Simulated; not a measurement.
## InP: accuracy against cost in an optics calculation

Numerical settings are varied one series at a time, to find where the response of InP stops changing and what that costs.

Calculated with an electronic-structure code; DFT, PBE, plane-wave PAW, default files, scalar-relativistic, independent-particle optical response without local fields.

The database entry behind the starting cell differs from later determinations by our own check (0.1 to 0.3 % short, probably kX units), so it need not match the best structure at ambient conditions.

In doubt: the program warns that the response may not be converged on this k-mesh (in some of the runs), which bears on dielectric and field responses.

### Step 1. Set-up

The structure is cubic, space group F-43m (No. 216). The conventional cell has a = 5.861 Å, b = 5.861 Å, c = 5.861 Å, α = 90.00°, β = 90.00°, γ = 90.00°. In has 4 P at 2.54 Å nearest. Nearest to P lie 4 In at 2.54 Å. Farther neighbours are not listed.

### Step 2. Ground state and bands

First the ground state: is it a metal or has it a gap?

Input file input.yaml:

```yaml
crystal:
  lattice:
    - [0.0, 2.9305, 2.9305]
    - [2.9305, 0.0, 2.9305]
    - [2.9305, 2.9305, 0.0]
  atoms:
    - { symbol: In, position: [0.0, 0.0, 0.0] }
    - { symbol: P, position: [0.75, 0.75, 0.75] }
kpoints:
  mp_grid: { grid: [7, 7, 7] }
  band_path:
    path:
      - [[0.0, 0.0, 0.0], [0.5, 0.0, 0.5], [0.5, 0.25, 0.75], [0.375, 0.375, 0.75], [0.0, 0.0, 0.0], [0.5, 0.5, 0.5], [0.625, 0.25, 0.625], [0.5, 0.25, 0.75], [0.5, 0.5, 0.5], [0.375, 0.375, 0.75]]
      - [[0.625, 0.25, 0.625], [0.5, 0.0, 0.5]]
    npoints: 5
scf:
  occupations: { method: fermi_dirac, width: 0.05 }
  n_extra_bands: 6
hamiltonian:
  xc: pbe
  pseudopotentials: { kind: paw }
output:
  forces: true
  stress: true
  populations: true
  write_bands: true
```

Run with:

```console
> dft run input.yaml --threads 4 --pin off --max-ram 8192MiB --backend cpu --events-out ev --progress --plain --runs-dir out
```

Log:

```text
[...]
Crystal: 2 atoms, lattice volume = 50.333 Å³
Basis set: ecut = 420 eV, 941 PW (Γ), exchange–correlation on 60×60×60 points (8 copies of the dense FFT grid, shifted against one another)
Bands: 15, of which v1, the nominal top of the filled ones, is band 9 counted from 1 (8 counted from 0)
[...]
Space group: F-43m (ITA 216), of the structure as read, at distance tolerance 3.7e-5 Å
k-points: 20 of 343 (time reversal used)
[...]
preconditioner: auto → none  [insulator: Δε(μ)=0.702 eV  Ē_g=16.274 eV  σ=0.050 eV  W_gap=1.00  n_scr=14 (ndim 8)  ℏωp=22.2 eV  f_vac=0.021  D(μ)=0.00/eV (n_scr^D=0)  ε∞_Penn≈2.9]
[...]
SCF 1 converged in 7 iterations: F = -6353.978114 eV  dr2 = 4.97e-10
[...]
SCF converged after 7 iterations
Free energy (F): -6353.978114 eV
[...]
Fermi energy:    7.384358 eV
[...]
```

Wall time 4.2 s (4 threads of Arm Neoverse V1, shared host); peak memory 0.39 GiB; 4.5 s of CPU time.

There is a gap, 0.71 eV on the path, so no carriers' term is needed. The cell is left with a pressure of 3.3 GPa, as it stands unrelaxed at this level.

### Step 3. Spectrum

With the density converged, the vertical transitions are summed over the zone.

input.yaml, the sections that differ from step 2:

```yaml
kpoints:
  mp_grid: { grid: [7, 7, 7] }
scf:
  occupations: { method: fixed }
output:
  optics:
    e_range: [0, 15]
    de: 0.05
    sigma: 0.15
    nscf_kmesh: { grid: [10, 10, 10] }
    bands: { spectra_wanted_up_to: 15 }
# crystal, hamiltonian: as in step 2
```

Log:

```text
[...]
Crystal: 2 atoms, lattice volume = 50.333 Å³
Basis set: ecut = 420 eV, 941 PW (Γ)
Bands: 13, of which v1, the nominal top of the filled ones, is band 9 counted from 1 (8 counted from 0)
[...]
k-points: 20 of 343 (time reversal used)
[...]
SCF 1 converged in 8 iterations: F = -6353.978111 eV  dr2 = 9.78e-12
[...]
SCF converged after 8 iterations
Free energy (F): -6353.978111 eV
[...]
Fermi energy:    6.998129 eV
[...]
(head of the table of spectra)
# eps_inf(xx yy zz) = 11.402773 11.402773 11.402773
# eps_inf_bands = all
# eps_inf_summed_bands(xx yy zz) = 11.300549 11.300549 11.300549
# eps_inf_completed(xx yy zz) = 11.402773 11.402773 11.402773
# k_sum = mesh_cells
# eps2_relative_error = 0.0018
# eps_inf_relative_error = 0.0037
# f_sum_n_eff(xx yy zz) = 10.802647 10.802647 10.802647 of n_electrons = 18.000000
# f_sum_n_eff_momentum_only(xx yy zz) = 9.118133 9.118133 9.118133
# n_bands = 28
# n_bands_set_by = photon_energy
# valid_up_to_ev = 23.661547
# evaluated_top_ev = 41.700000
# all_electron_strengths = true
# band_completion = completed
# lanczos_steps = 9
# wanted_up_to_ev = 15.000000
# change_inside_cells = 0.0005 (estimated)
```

Run time: 6.7 s. Hardware: 4 threads; peak memory 0.6 GiB.

Table of Im ε, any direction by photon energy; read off at these points:

| photon energy (eV) | Im ε, any direction |
| --- | --- |
| 0.00 | 0 |
| 0.50 | 0.0125 |
| 1.00 | 1.31 |
| 1.50 | 2.00 |
| 2.00 | 3.18 |
| 2.50 | 11.1 |
| 2.60 | 12.1 |
| 3.00 | 9.97 |
| 3.50 | 8.52 |
| 4.00 | 17.7 |
| 4.30 | 29.3 |
| 4.50 | 19.7 |
| 5.00 | 10.8 |
| 5.50 | 10.7 |
| 5.65 | 11.9 |
| 6.00 | 8.07 |
| 6.50 | 5.23 |
| 7.00 | 3.74 |
| 7.50 | 3.00 |
| 8.00 | 2.29 |
| 8.50 | 2.03 |
| 9.00 | 1.38 |
| 9.50 | 1.38 |
| 10.00 | 1.14 |
| 10.50 | 0.827 |
| 11.00 | 0.609 |
| 11.50 | 0.559 |
| 12.00 | 0.463 |
| 12.50 | 0.449 |
| 13.00 | 0.420 |
| 13.50 | 0.269 |
| 14.00 | 0.214 |
| 14.50 | 0.217 |
| 15.00 | 0.174 |

The most distinct maxima of the Im ε, any direction lie at 2.60 and 4.30 eV, the highest at 4.3 eV. 

### Step 4. K-mesh of the sum at mesh points

A plain sum over mesh points converges slowly, because sharp features of the joint density of states are sampled at few places.

Changes to input.yaml since step 3:

```diff
@@ -20,3 +20,4 @@
     sigma: 0.15
-    nscf_kmesh: { grid: [10, 10, 10] }
+    nscf_kmesh: { grid: [4, 4, 4] }
+    kdotp_interpolation: "off"
     bands: { spectra_wanted_up_to: 15 }
```

The other runs of the series differ from it in this setting alone.

| k-mesh of the sum at mesh points | electronic dielectric constant ε∞, mean over x, y and z (by symmetry where fewer were run) | against the last (%) | curve against the last (%) | time | memory (GiB) |
| --- | --- | --- | --- | --- | --- |
| 4×4×4 | 45.41 | +291.48 | 155.9 | 1.7 s | 0.37 |
| 5×5×5 | 28.68 | +147.22 | 110.1 | 1.9 s | 0.37 |
| 7×7×7 | 17.26 | +48.81 | 52.5 | 2.3 s | 0.38 |
| 10×10×10 | 13.07 | +12.70 | 37.1 | 3.6 s | 0.42 |
| 13×13×13 | 12.01 | +3.55 | 18.0 | 5.5 s | 0.47 |
| 17×17×17 | 11.6 | +0.00 | 0.0 | 9 s | 0.58 |

The curve's departure is the area between Im ε of a run and of the last, over the area under the last, as far as both reach. Times are for 4 threads of Arm Neoverse V1, shared host.

The Im ε has structure finer than the step of the table below, so its rows give means over 0.5 eV, whole bins alone (the curve runs from 0 to 15 eV). Peaks (eV: height): 4×4×4 0.70: 120, 2.40: 91.1, 4.30: 58.9, 5.35: 20.6; 10×10×10 0.70: 7.70, 1.65: 6.64, 2.40: 12.6, 3.30: 12.3, 4.20: 36.6, 5.00: 23.2, 5.65: 12.4; 17×17×17 2.80: 12.9, 4.30: 27.5.

The runs together. The Im ε by photon energy; means over each step:

| photon energy (eV) | 4×4×4 | 10×10×10 | 17×17×17 |
| --- | --- | --- | --- |
| 0.5 | 40.5 | 2.59 | 0.528 |
| 1.0 | 24.0 | 1.54 | 1.22 |
| 1.5 | 0 | 3.18 | 1.86 |
| 2.0 | 6.50 | 3.73 | 3.46 |
| 2.5 | 49.0 | 9.58 | 9.48 |
| 3.0 | 0.102 | 9.84 | 10.9 |
| 3.5 | 0.975 | 8.40 | 8.07 |
| 4.0 | 41.7 | 21.9 | 18.2 |
| 4.5 | 27.7 | 13.5 | 21.9 |
| 5.0 | 2.84 | 17.6 | 9.91 |
| 5.5 | 11.1 | 9.02 | 11.1 |
| 6.0 | 4.50 | 6.63 | 7.87 |
| 6.5 | 1.66 | 5.94 | 5.49 |
| 7.0 | 4.04 | 3.76 | 3.67 |
| 7.5 | 2.13 | 3.24 | 2.92 |
| 8.0 | 2.44 | 2.27 | 2.53 |
| 8.5 | 3.24 | 1.86 | 1.96 |
| 9.0 | 3.71 | 1.73 | 1.56 |
| 9.5 | 1.94 | 1.23 | 1.27 |
| 10.0 | 0.437 | 1.15 | 1.16 |
| 10.5 | 0.404 | 0.751 | 0.786 |
| 11.0 | 0.260 | 0.672 | 0.641 |
| 11.5 | 0.794 | 0.563 | 0.561 |
| 12.0 | 0.590 | 0.447 | 0.467 |
| 12.5 | 0.518 | 0.501 | 0.451 |
| 13.0 | 0.351 | 0.355 | 0.401 |
| 13.5 | 0.117 | 0.269 | 0.276 |
| 14.0 | 0.116 | 0.247 | 0.222 |
| 14.5 | 0.252 | 0.184 | 0.203 |

The last two runs still differ by 3.5 %, so the k-mesh of the sum at mesh points isn't converged to 1 % within this series. The curve still moves by 18 % between the last two runs.

### Step 5. K-mesh with k·p interpolation

Interpolation inside the mesh's cells should converge on much coarser meshes.

Changes to input.yaml since step 4:

```diff
@@ -21,3 +21,2 @@
     nscf_kmesh: { grid: [4, 4, 4] }
-    kdotp_interpolation: "off"
     bands: { spectra_wanted_up_to: 15 }
```

The other runs of the series differ from it in this setting alone.

| k-mesh with k·p interpolation | electronic dielectric constant ε∞, mean over x, y and z (by symmetry where fewer were run) | against the last (%) | main peak (eV) | curve against the last (%) | time | memory (GiB) |
| --- | --- | --- | --- | --- | --- | --- |
| 4×4×4 | 11.39 | -0.09 | 4.29 | 0.5 | 2.3 s | 0.48 |
| 6×6×6 | 11.4 | -0.01 | 4.29 | 0.1 | 3.5 s | 0.51 |
| 8×8×8 | 11.4 | +0.00 | 4.29 | 0.1 | 5.5 s | 0.55 |
| 10×10×10 | 11.4 | -0.01 | 4.29 | 0.1 | 6.7 s | 0.6 |
| 14×14×14 | 11.4 | +0.00 | 4.29 | 0.0 | 12 s | 0.73 |

Times are for 4 threads of Arm Neoverse V1, shared host.

The runs together. The Im ε by photon energy; read off at these points:

| photon energy (eV) | 4×4×4 | 8×8×8 | 14×14×14 |
| --- | --- | --- | --- |
| 0.00 | 0 | 0 | 0 |
| 0.50 | 0.0144 | 0.0109 | 0.0119 |
| 1.00 | 1.29 | 1.33 | 1.32 |
| 1.50 | 2.10 | 2.00 | 1.99 |
| 2.00 | 3.16 | 3.19 | 3.18 |
| 2.50 | 11.1 | 11.1 | 11.1 |
| 2.60 | 12.0 | 12.1 | 12.1 |
| 3.00 | 9.95 | 9.98 | 9.97 |
| 3.50 | 8.54 | 8.52 | 8.52 |
| 4.00 | 17.6 | 17.7 | 17.7 |
| 4.30 | 29.3 | 29.3 | 29.3 |
| 4.50 | 19.6 | 19.7 | 19.8 |
| 5.00 | 10.7 | 10.8 | 10.8 |
| 5.50 | 10.7 | 10.7 | 10.7 |
| 5.65 | 11.9 | 11.9 | 11.9 |
| 6.00 | 8.03 | 8.08 | 8.07 |
| 6.50 | 5.25 | 5.23 | 5.23 |
| 7.00 | 3.75 | 3.74 | 3.74 |
| 7.50 | 3.00 | 3.00 | 3.00 |
| 8.00 | 2.29 | 2.29 | 2.29 |
| 8.50 | 2.04 | 2.03 | 2.04 |
| 9.00 | 1.41 | 1.38 | 1.38 |
| 9.50 | 1.37 | 1.38 | 1.38 |
| 10.00 | 1.14 | 1.14 | 1.14 |
| 10.50 | 0.823 | 0.827 | 0.826 |
| 11.00 | 0.611 | 0.608 | 0.608 |
| 11.50 | 0.556 | 0.559 | 0.559 |
| 12.00 | 0.465 | 0.463 | 0.463 |
| 12.50 | 0.448 | 0.449 | 0.449 |
| 13.00 | 0.418 | 0.420 | 0.420 |
| 13.50 | 0.271 | 0.269 | 0.269 |
| 14.00 | 0.215 | 0.214 | 0.213 |
| 14.50 | 0.216 | 0.217 | 0.217 |
| 15.00 | 0.174 | 0.174 | 0.174 |

Even the cheapest run, 4×4×4, lies within 1 % of the last. The whole curve is within 5 % from 4×4×4 on.

### Step 6. Number of bands

Each empty band adds transitions at higher energy and a little to the static response.

Changes to input.yaml since step 5:

```diff
@@ -20,3 +20,3 @@
     sigma: 0.15
-    nscf_kmesh: { grid: [4, 4, 4] }
-    bands: { spectra_wanted_up_to: 15 }
+    nscf_kmesh: { grid: [10, 10, 10] }
+    bands: { spectra_wanted_up_to: 6 }
```

The other runs of the series differ from it in this setting alone.

| number of bands | ε∞ from the summed bands alone | against the last (%) | main peak (eV) | time | memory (GiB) |
| --- | --- | --- | --- | --- | --- |
| 17 bands | 11.24 | -1.33 | 4.29 | 4.5 s | 0.52 |
| 22 bands | 11.27 | -1.02 | 4.29 | 5.5 s | 0.57 |
| 28 bands | 11.3 | -0.78 | 4.29 | 6.7 s | 0.6 |
| 41 bands | 11.35 | -0.30 | 4.29 | 8.1 s | 0.65 |
| 61 bands | 11.39 | +0.00 | 4.29 | 12 s | 0.75 |

Times are for 4 threads of Arm Neoverse V1, shared host.

The runs together. The Im ε, 17 bands = 28 bands = 61 bands by photon energy; read off at these points:

| photon energy (eV) | Im ε, 17 bands = 28 bands = 61 bands |
| --- | --- |
| 0.250 | 0 |
| 0.500 | 0.0125 |
| 0.750 | 0.537 |
| 1.000 | 1.31 |
| 1.250 | 1.68 |
| 1.500 | 2.00 |
| 1.750 | 2.42 |
| 2.000 | 3.18 |
| 2.250 | 5.21 |
| 2.500 | 11.1 |
| 2.600 | 12.1 |
| 2.750 | 11.5 |
| 3.000 | 9.97 |
| 3.250 | 8.99 |
| 3.500 | 8.52 |
| 3.750 | 9.26 |
| 4.000 | 17.7 |
| 4.250 | 28.9 |
| 4.300 | 29.3 |
| 4.500 | 19.7 |
| 4.750 | 14.0 |
| 5.000 | 10.8 |
| 5.250 | 9.03 |
| 5.500 | 10.7 |
| 5.650 | 11.9 |
| 5.750 | 10.8 |
| 6.000 | 8.07 |
| 6.250 | 6.42 |
| 6.500 | 5.23 |

From 28 bands on, the result stays within 1 % of the last run, at 54 % of its time. With the program's estimate for the higher bands added, the runs give 11.40 to 11.41, so the estimate removes most of this error.

### Step 7. Basis size

The basis has to describe filled and empty states alike.

Changes to input.yaml since step 6:

```diff
@@ -15,2 +15,4 @@
   pseudopotentials: { kind: paw }
+basis:
+  ecutwfc: 230.0
 output:
@@ -21,2 +23,2 @@
     nscf_kmesh: { grid: [10, 10, 10] }
-    bands: { spectra_wanted_up_to: 6 }
+    bands: { spectra_wanted_up_to: 15 }
```

The other runs of the series differ from it in this setting alone.

| basis size | electronic dielectric constant ε∞, mean over x, y and z (by symmetry where fewer were run) | against the last (%) | main peak (eV) | curve against the last (%) | time | memory (GiB) |
| --- | --- | --- | --- | --- | --- | --- |
| 230 eV | 11.12 | -2.48 | 4.29 | 3.0 | 4.1 s | 0.57 |
| 290 eV | 11.33 | -0.66 | 4.29 | 0.7 | 4.7 s | 0.57 |
| 360 eV | 11.39 | -0.08 | 4.29 | 0.1 | 5.8 s | 0.59 |
| 420 eV | 11.4 | +0.01 | 4.29 | 0.0 | 6.7 s | 0.6 |
| 520 eV | 11.4 | +0.00 | 4.29 | 0.0 | 8.6 s | 0.63 |
| 670 eV | 11.4 | +0.00 | 4.29 | 0.0 | 11 s | 0.68 |

Times are for 4 threads of Arm Neoverse V1, shared host.

From 290 eV on, the result stays within 1 % of the last run, at 42 % of its time. The whole curve is within 5 % from 230 eV on.

### Step 8. K-mesh of the static perturbation run

This series holds local fields and the functional's kernel, unlike the sums above. Perturbation theory needs no empty bands, but the field response converges with the mesh more slowly than the energy.

input.yaml, the sections that differ from step 7:

```yaml
kpoints:
  mp_grid: { grid: [4, 4, 4] }
dielectric:
  field_mesh: kpoints
# crystal, scf, hamiltonian: as in step 7
# basis: removed
# output: removed
```

The other runs of the series differ from it in this setting alone.

| k-mesh of the static perturbation run | electronic dielectric constant ε∞, mean over x, y and z (by symmetry where fewer were run) | against the last (%) | time | memory (GiB) |
| --- | --- | --- | --- | --- |
| 4×4×4 | 9.112 | -13.69 | 1.6 s | 0.41 |
| 5×5×5 | 9.644 | -8.65 | 2.1 s | 0.43 |
| 7×7×7 | 10.27 | -2.74 | 4.4 s | 0.5 |
| 9×9×9 | 10.56 | +0.00 | 8.3 s | 0.62 |

Times are for 4 threads of Arm Neoverse V1, shared host.

The last two runs still differ by 2.7 %, so the k-mesh of the static perturbation run isn't converged to 1 % within this series.

### Step 9. What came out

* k-mesh of the sum at mesh points: not converged (11.60, 9 s)
* k-mesh with k·p interpolation: 4×4×4 (11.39, 2.3 s)
* number of bands: 28 bands (11.30, 6.7 s)
* basis size: 290 eV (11.33, 4.7 s)
* k-mesh of the static perturbation run: not converged (10.56, 8.3 s)

What this shows: Settings that hold the static response within 1 %: basis size: 290 eV; number of bands (summed bands alone): 28 bands; k-mesh with k·p interpolation: 4×4×4. Not converged here: k-mesh of the sum at mesh points and k-mesh of the static perturbation run. The static response is most sensitive to the k-mesh of the sum at mesh points, where the cheapest run is off by 291.5 %. For the whole curve within 5 %: k-mesh with k·p interpolation: 4×4×4; basis size: 230 eV. Converging each setting alone doesn't prove that they hold together. Convergence concerns the numerics only. In the base spectrum excitons and phonon-assisted transitions are missing, and so are local fields; PBE gaps are as a rule too small, which pulls the onset down and ε∞ up. In the base run ε includes the program's bounded estimate of what the bands above those summed add. Spin-orbit coupling is left out although heavy atoms are present.

[Logs are printed without paths, hosts, clocks, repeated set-up lines and the standing remarks that a program may print on its own settings, such as how far it seeks lower states.]

[Hosts, paths, dates, database ids (printed as entryN), source tags and the programs' standing remarks are cut or masked in the printed files.]
